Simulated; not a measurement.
# How the geometry moves the gap of CsCu2I3 (Cmcm), part 2 of 2

How far does the choice of cell move the gap? The case is CsCu2I3 (Cmcm).

r2SCAN, HSE06 and G0W0, plane waves, PAW. Known limits of the many-body steps: not at the basis limit; d shell near the gap, gap tends to lie low; no spin-orbit coupling; coarse k mesh.

So far. Step 4 (r2SCAN at the relaxed cell): The gap is direct, at Γ. Step 5 (HSE06 at the relaxed cell): The gap stands +0.86 eV against r2SCAN.

In doubt: one-shot GW on d or f shells is unsure (steps 6, 7), so the values of those runs are not to be relied on.

### 6. G0W0 at the relaxed cell

Now the one-shot GW correction: screening in the RPA, then the self-energy of the levels asked for.

This step: G0W0 on r2SCAN, plane waves, PAW.

The input, input.yaml:

```yaml
crystal:
  lattice:
    - [5.0775193975, -6.7046829553, 0.0]
    - [5.0775193975, 6.7046829553, 0.0]
    - [0.0, 0.0, 6.3003482344]
  atoms:
    - { symbol: Cs, position: [0.3359514477, 0.6640485523, 0.25] }
    - { symbol: Cs, position: [0.6640485523, 0.3359514477, 0.75] }
    - { symbol: Cu, position: [0.871775746, 0.871775746, 0.0] }
    - { symbol: Cu, position: [0.128224254, 0.128224254, 0.5] }
    - { symbol: Cu, position: [0.128224254, 0.128224254, 0.0] }
    - { symbol: Cu, position: [0.871775746, 0.871775746, 0.5] }
    - { symbol: I, position: [0.8740507806, 0.1259492194, 0.25] }
    - { symbol: I, position: [0.1259492194, 0.8740507806, 0.75] }
    - { symbol: I, position: [0.836268303, 0.6123424908, 0.25] }
    - { symbol: I, position: [0.163731697, 0.3876575092, 0.75] }
    - { symbol: I, position: [0.6123424908, 0.836268303, 0.75] }
    - { symbol: I, position: [0.3876575092, 0.163731697, 0.25] }
kpoints:
  mp_grid: { grid: [2, 2, 2] }
hamiltonian:
  xc: r2scan
scf:
  occupations: { method: fixed }
gw:
  n_empty_bands: 452
  ecut_chi: 60
  qp_bands: [v4, c4]
  qp_kpoints: band_edges
  screening: { model: contour_deformation }
```

Run with:

```bash
dft run input.yaml --threads 24 --pin off --max-ram 82944MiB --backend cuda --events-out ev --progress --plain --runs-dir out --devices 1 --max-vram 78GiB
```

Numbers of over 12 decimals in the logs are rounded to 6 here.

The program printed:

```text
GPUs: using 1 of 1 available (devices: 1).
[...]
Crystal: 12 atoms, lattice volume = 428.967 Å³
Basis set: ecut = 500 eV, 10893 PW (Γ), exchange–correlation on 256×256×192 points (64 copies of the dense FFT grid, shifted against one another)
Bands: 118, of which v1, the nominal top of the filled ones, is band 98 counted from 1 (97 counted from 0)
Symmetry: 8 space group operations
[...]
k-points: 6 of 8
[...]
0   101      9.5093    -7.5293    -2.8280   -10.7831  0.8219     9.9372     9.9351  root
     0   102      9.5524    -8.6582    -2.8510   -11.9484  0.8162     9.9939     9.9916  root
[...]
5    99      9.7942    -9.5569    -3.4695   -13.8599  0.7999    10.6383    10.6277  root
     5   100      9.7942    -9.5569    -3.4695   -13.8599  0.7999    10.6383    10.6277  root
     5   101     10.4197    -5.9524    -3.3589    -9.8398  0.8166    10.9521    10.9482  root
     5   102     10.4197    -5.9524    -3.3589    -9.8398  0.8166    10.9521    10.9482  root
[key lines of the parts left out:]
SCF converged after 9 iterations
```

Run time: 7.3 s. Hardware: 1 × NVIDIA GB200 (shared by 2 runs) with 24 threads of Arm Neoverse V2, shared host; peak memory 3.1 GiB; 23 s of CPU time.

Numbers from this step:

| Quantity | Value |
| --- | --- |
| bands summed | 550 |
| RPA ε∞ on this mesh (eigenvalues) | 3.675, 3.721, 3.953 |
| plane waves in the screening matrix | 465 |
| G0W0 gap on the mesh | 3.488 eV |
| k of the valence top | 0, 0, 0 |
| k of the conduction bottom | 0, 0, 0 |
| starting gap on the mesh | 2.358 eV |
| least direct G0W0 gap on the computed points | 3.488 eV |

The gap on the mesh goes from 2.36 eV to 3.49 eV, a correction of +1.13 eV. Between the two edge states, bare exchange in place of the xc potential would open the gap by 9.42 eV, and correlation takes back 8.29 eV.

### 7. G0W0 at the given cell

The input, input.yaml:

```yaml
crystal:
  lattice:
    - [5.27395, -6.58625, 0.0]
    - [5.27395, 6.58625, 0.0]
    - [0.0, 0.0, 6.09718]
  atoms:
    - { symbol: Cs, position: [0.3278, 0.6722, 0.25] }
    - { symbol: Cs, position: [0.6722, 0.3278, 0.75] }
    - { symbol: Cu, position: [0.851, 0.851, 0.0] }
    - { symbol: Cu, position: [0.149, 0.149, 0.5] }
    - { symbol: Cu, position: [0.149, 0.149, 0.0] }
    - { symbol: Cu, position: [0.851, 0.851, 0.5] }
    - { symbol: I, position: [0.8796, 0.1204, 0.25] }
    - { symbol: I, position: [0.1204, 0.8796, 0.75] }
    - { symbol: I, position: [0.836, 0.598, 0.25] }
    - { symbol: I, position: [0.164, 0.402, 0.75] }
    - { symbol: I, position: [0.598, 0.836, 0.75] }
    - { symbol: I, position: [0.402, 0.164, 0.25] }
kpoints:
  mp_grid: { grid: [2, 2, 2] }
hamiltonian:
  xc: r2scan
scf:
  occupations: { method: fixed }
gw:
  n_empty_bands: 447
  ecut_chi: 60
  qp_bands: [v4, c4]
  qp_kpoints: band_edges
  screening: { model: contour_deformation }
```

The program printed:

```text
GPUs: using 1 of 1 available (devices: 1).
[...]
Crystal: 12 atoms, lattice volume = 423.578 Å³
Basis set: ecut = 500 eV, 10765 PW (Γ), exchange–correlation on 256×256×180 points (64 copies of the dense FFT grid, shifted against one another)
Bands: 118, of which v1, the nominal top of the filled ones, is band 98 counted from 1 (97 counted from 0)
Symmetry: 8 space group operations
[...]
k-points: 6 of 8
[...]
0   101      9.6592    -7.8597    -3.3144   -11.8778  0.8111    10.3694    10.3629  root
     0   102      9.6776    -8.5271    -3.4922   -12.8665  0.8072    10.5344    10.5248  root
[...]
5    99     10.4051    -7.9325    -3.7087   -12.4676  0.8056    11.2419    11.2314  root
     5   100     10.4051    -7.9325    -3.7087   -12.4676  0.8056    11.2419    11.2314  root
     5   101     10.5910    -8.5749    -3.7630   -13.2309  0.8016    11.4968    11.4840  root
     5   102     10.5910    -8.5749    -3.7630   -13.2309  0.8016    11.4968    11.4840  root
[key lines of the parts left out:]
SCF converged after 9 iterations
```

It took 8.5 s on 1 × NVIDIA GB200 (shared by 2 runs) with 24 threads; peak memory 3.1 GiB.

Numbers from this step:

* bands summed: 545
* RPA ε∞ on this mesh (eigenvalues): 3.807, 3.884, 3.940
* plane waves in the screening matrix: 461
* G0W0 gap on the mesh: 3.629 eV
* k of the valence top: 0, 0, 0
* k of the conduction bottom: 0, 0, 0
* starting gap on the mesh: 2.496 eV
* least direct G0W0 gap on the computed points: 3.629 eV

The gap on the mesh goes from 2.50 eV to 3.63 eV, a correction of +1.13 eV. Between the two edge states, bare exchange in place of the xc potential would open the gap by 9.65 eV, and correlation takes back 8.52 eV.

### 8. Together

G0W0 rows are gaps on the mesh, lowered by the amount that the mesh misses the start's edges, a rough step that assumes the same correction there.

```
      level  given cell (eV)  relaxed cell (eV)  change (eV)
     r2SCAN             2.50               2.36        −0.14
      HSE06                -               3.22            -
G0W0@r2SCAN             3.63               3.49        −0.14
```

### 9. What came out

| Property | Result |
| --- | --- |
| volume change | +1.3 % |
| r2SCAN, given cell | 2.50 eV |
| r2SCAN, relaxed cell | 2.36 eV |
| HSE06, relaxed cell | 3.22 eV |
| G0W0@r2SCAN, relaxed cell | 3.49 eV |
| G0W0@r2SCAN, given cell | 3.63 eV |
| known limits | not at the basis limit; d shell near the gap, gap tends to lie low; no spin-orbit coupling; coarse k mesh |

**Reading.** Relaxation changes the volume by +1.3 % and the gap by −0.14 eV (r2SCAN) and −0.14 eV (G0W0@r2SCAN). Bands and cutoff are finite, so the gap is not at the basis limit. The miss can reach some tenths of an eV and take either sign; the mesh is an error of its own. The 2×2×2 mesh is coarse for this cell (its supercell is 12 Å along the shortest edge). The RPA ε∞ on it, from the r2SCAN start, is 3.81, 3.88 and 3.94; such meshes misread the long-range screening, most where the gap is narrow. A d shell, filled or nearly so, lies near the gap. One-shot GW converges very slowly in bands there, not always from below, and on a semilocal start the gap tends to come out low; starts rich in exact exchange can overshoot instead. The many-body steps are scalar-relativistic: spin-orbit coupling is not in them.

[Paths, hosts, dates, memory and timing lines, banners, echoed tables and standing remarks are left out of the program output.]

[Logs are printed without paths, hosts, clocks, repeated set-up lines and the standing remarks that a program may print on its own settings, such as how far it seeks lower states.]

[Runs of the session that timed out or met a known fault of the program may be left out.]

[Cells called generated may have been cut or substituted from an entry of the Crystallography Open Database or the Materials Project.]

[Hosts, paths, dates, database ids (printed as entryN), source tags and the programs' standing remarks are cut or masked in the printed files.]
